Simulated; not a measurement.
# Ewald energy of face-centred cubic iridium and its pressure, by the ion-sphere model

## Problem

A plane-wave calculation of a metal lists, among the parts of its total energy, an Ewald term: the electrostatic energy of the bare pseudo-ions, taken as point charges in a uniform background of opposite charge. An estimate by hand shows whether the program has used the intended ionic charge and cell volume, and how strongly this term alone would compress the crystal.

The case is face-centred cubic iridium, with one atom in the primitive cell. The volume comes from a density-functional relaxation whose starting structure was taken from the Crystallography Open Database. The charge is that of the ion left when the electrons treated as valence are removed.

| quantity | symbol | value | unit | origin |
| --- | --- | --- | --- | --- |
| volume an atom | V_a | 14.047 | Å³ | computed [1] |
| valence charge of the Ir pseudo-ion | Z | 17 | e | property of the data set used in the run |

[1] Computed: unnamed code, plane-wave PAW DFT, PBEsol; relaxation of a reference phase for chemical potentials.

Constants: e^2/4πε_0 = 14.4 eV Å; 160.22 GPa per eV/Å³.

The runs behind the computed values (settings):

| task | program | k mesh | cutoff | occupations | volume an atom (Å³) |
| --- | --- | --- | --- | --- | --- |
| relaxation | unnamed code | 17×17×17 | 420 eV | fermi-dirac 0.05 eV | 14.047 |

1. Replace the atomic cell by a sphere of equal volume and derive the electrostatic energy an atom.
2. Evaluate it for iridium.
3. Find the pressure that this term exerts, and explain why the metal does not collapse under it.
4. Compare the energy with the Ewald sum of the run. Explain the sign of the difference, and decide whether the model could tell one crystal structure from another.

## Solution

### From the lattice to a neutral sphere

In a periodic crystal the Coulomb energy is a sum over reciprocal-lattice vectors G. The G = 0 parts of the ion-ion, ion-electron and electron-electron energies diverge separately, but the divergences cancel in a neutral cell, so the program drops them. For the ions, this amounts to adding a uniform background of charge −Ze per atomic volume.

The Wigner-Seitz cell, which holds one ion and its share of background, is now replaced by a sphere of the same volume:

4πrₛ³/3 = Vₐ

This is the first approximation. The second is to neglect the interaction between cells, because a neutral, spherically symmetric charge has no field outside itself. Two energies remain.

The ion attracts the background, whose charge density has the magnitude ρ = 3Ze/(4πrₛ³). Integrating over shells of radius r gives

E₁ = −(Ze/4πε₀) ∫₀^rₛ (ρ/r) 4πr² dr = −(3/2) Z²e²/(4πε₀rₛ)

The background also repels itself. Building it up shell by shell, each shell brought up to the charge already inside it, gives

E₂ = +(3/5) Z²e²/(4πε₀rₛ)

The sum is

E = E₁ + E₂ = −(9/10) Z²e²/(4πε₀rₛ)

### The energy for iridium

The radius of the sphere is

rₛ = (3Vₐ/4π)^(1/3) = (3 × 14.047 Å³/4π)^(1/3) = 1.4968 Å

With e²/(4πε₀) = 14.4 eV Å, the attraction is

E₁ = −1.5 × 17² × 14.4 eV Å / 1.4968 Å = −4170.5 eV

and the self-energy of the background is

E₂ = 0.6 × 17² × 14.4 eV Å / 1.4968 Å = 1668.2 eV

The electrostatic energy an atom is therefore

E = −4170.5 eV + 1668.2 eV = −2502.3 eV

This is not a binding energy. The charge of 17 e counts the filled 5s and 5p shells as valence, besides the nine outer electrons. Since E ∝ Z², a data set with only those nine would give little more than a quarter of this value at the same volume, for the same metal. Only the sum with the Hartree and ion-electron terms is free of the convention for G = 0.

### The pressure and what balances it

At fixed charge E ∝ 1/rₛ ∝ Vₐ^(−1/3), so that

P = −dE/dVₐ = E/(3Vₐ)

An energy density of 1 eV/Å³ is 160.22 GPa, which gives

P = −2502.3 eV/(3 × 14.047 Å³) × 160.22 GPa/(eV/Å³) = −9514 GPa

The negative sign means that this term pulls the crystal together. Most of the pull is cancelled by the Hartree and ion-electron terms. The reason is that most of the 17 electrons sit close to their own ion instead of being spread evenly. A compact neutral atom has an electrostatic energy that hardly depends on the distance to its neighbours, so the strong volume dependence of the Ewald term must be undone by the other electrostatic terms. The kinetic and exchange-correlation energies of the electrons balance what is left.

### Comparison with the lattice sum

| quantity | estimate | reference | unit | estimate less reference |
| --- | --- | --- | --- | --- |
| electrostatic energy an atom, against the Ewald sum of the run | −2502.3 | −2490.7 (a) | eV | −12 (−0.5 %) |

(a) Full calculation, as in [1].

The reference is a computed quantity with no measured counterpart. It sums the same point charges at the same volume, so the comparison tests only the replacement of the cell by a sphere. Rounding in the hand calculation accounts for about a tenth of an eV, so the difference of 12 eV is real.

Its sign can be argued from the potential inside the neutral sphere:

φ(r) = (Ze/4πε₀) [1/r − 3/(2rₛ) + r²/(2rₛ³)]

This is positive for r < rₛ and zero from the surface outwards. To turn the sphere into the true polyhedral cell, negative background must be moved from inside the surface, where φ is positive, to corners outside it, where φ is zero. That costs energy, and the self-energy of the displaced charge adds a further positive amount. The polyhedral cells also interact weakly with one another, which this argument leaves out. The Lieb–Narnhofer bound covers the whole system: no arrangement of equal point charges in a uniform background has an energy below the ion-sphere value. The estimate must therefore be too negative, and it is only slightly so because the face-centred cubic cell is nearly spherical.

The model cannot choose between crystal structures. At a given volume it assigns the same energy to all of them, whereas real differences are often tenths of an eV an atom or less. The exact lattice sum is needed to supply the dependence on structure.

### Rule of thumb

For a close-packed elemental metal, the Ewald energy an atom is −0.9 Z²e²/(4πε₀rₛ) to about half a per cent, and its pressure is one third of the corresponding energy density. A larger discrepancy with a program's output suggests a wrong input or a different convention: near Z = 17, one unit of charge changes the energy by about 12 %, while a 10 % error in volume changes it by only about 3 %. The rule gets worse for open structures, whose cells are far from spherical, and a single sphere does not describe compounds with ions of different charge.

Run time: 15 s on 1 thread of Arm Neoverse V2, overloaded host (cell relaxation, PBEsol, Ir, 1 atom, k-mesh 17×17×17, cutoff 420 eV).
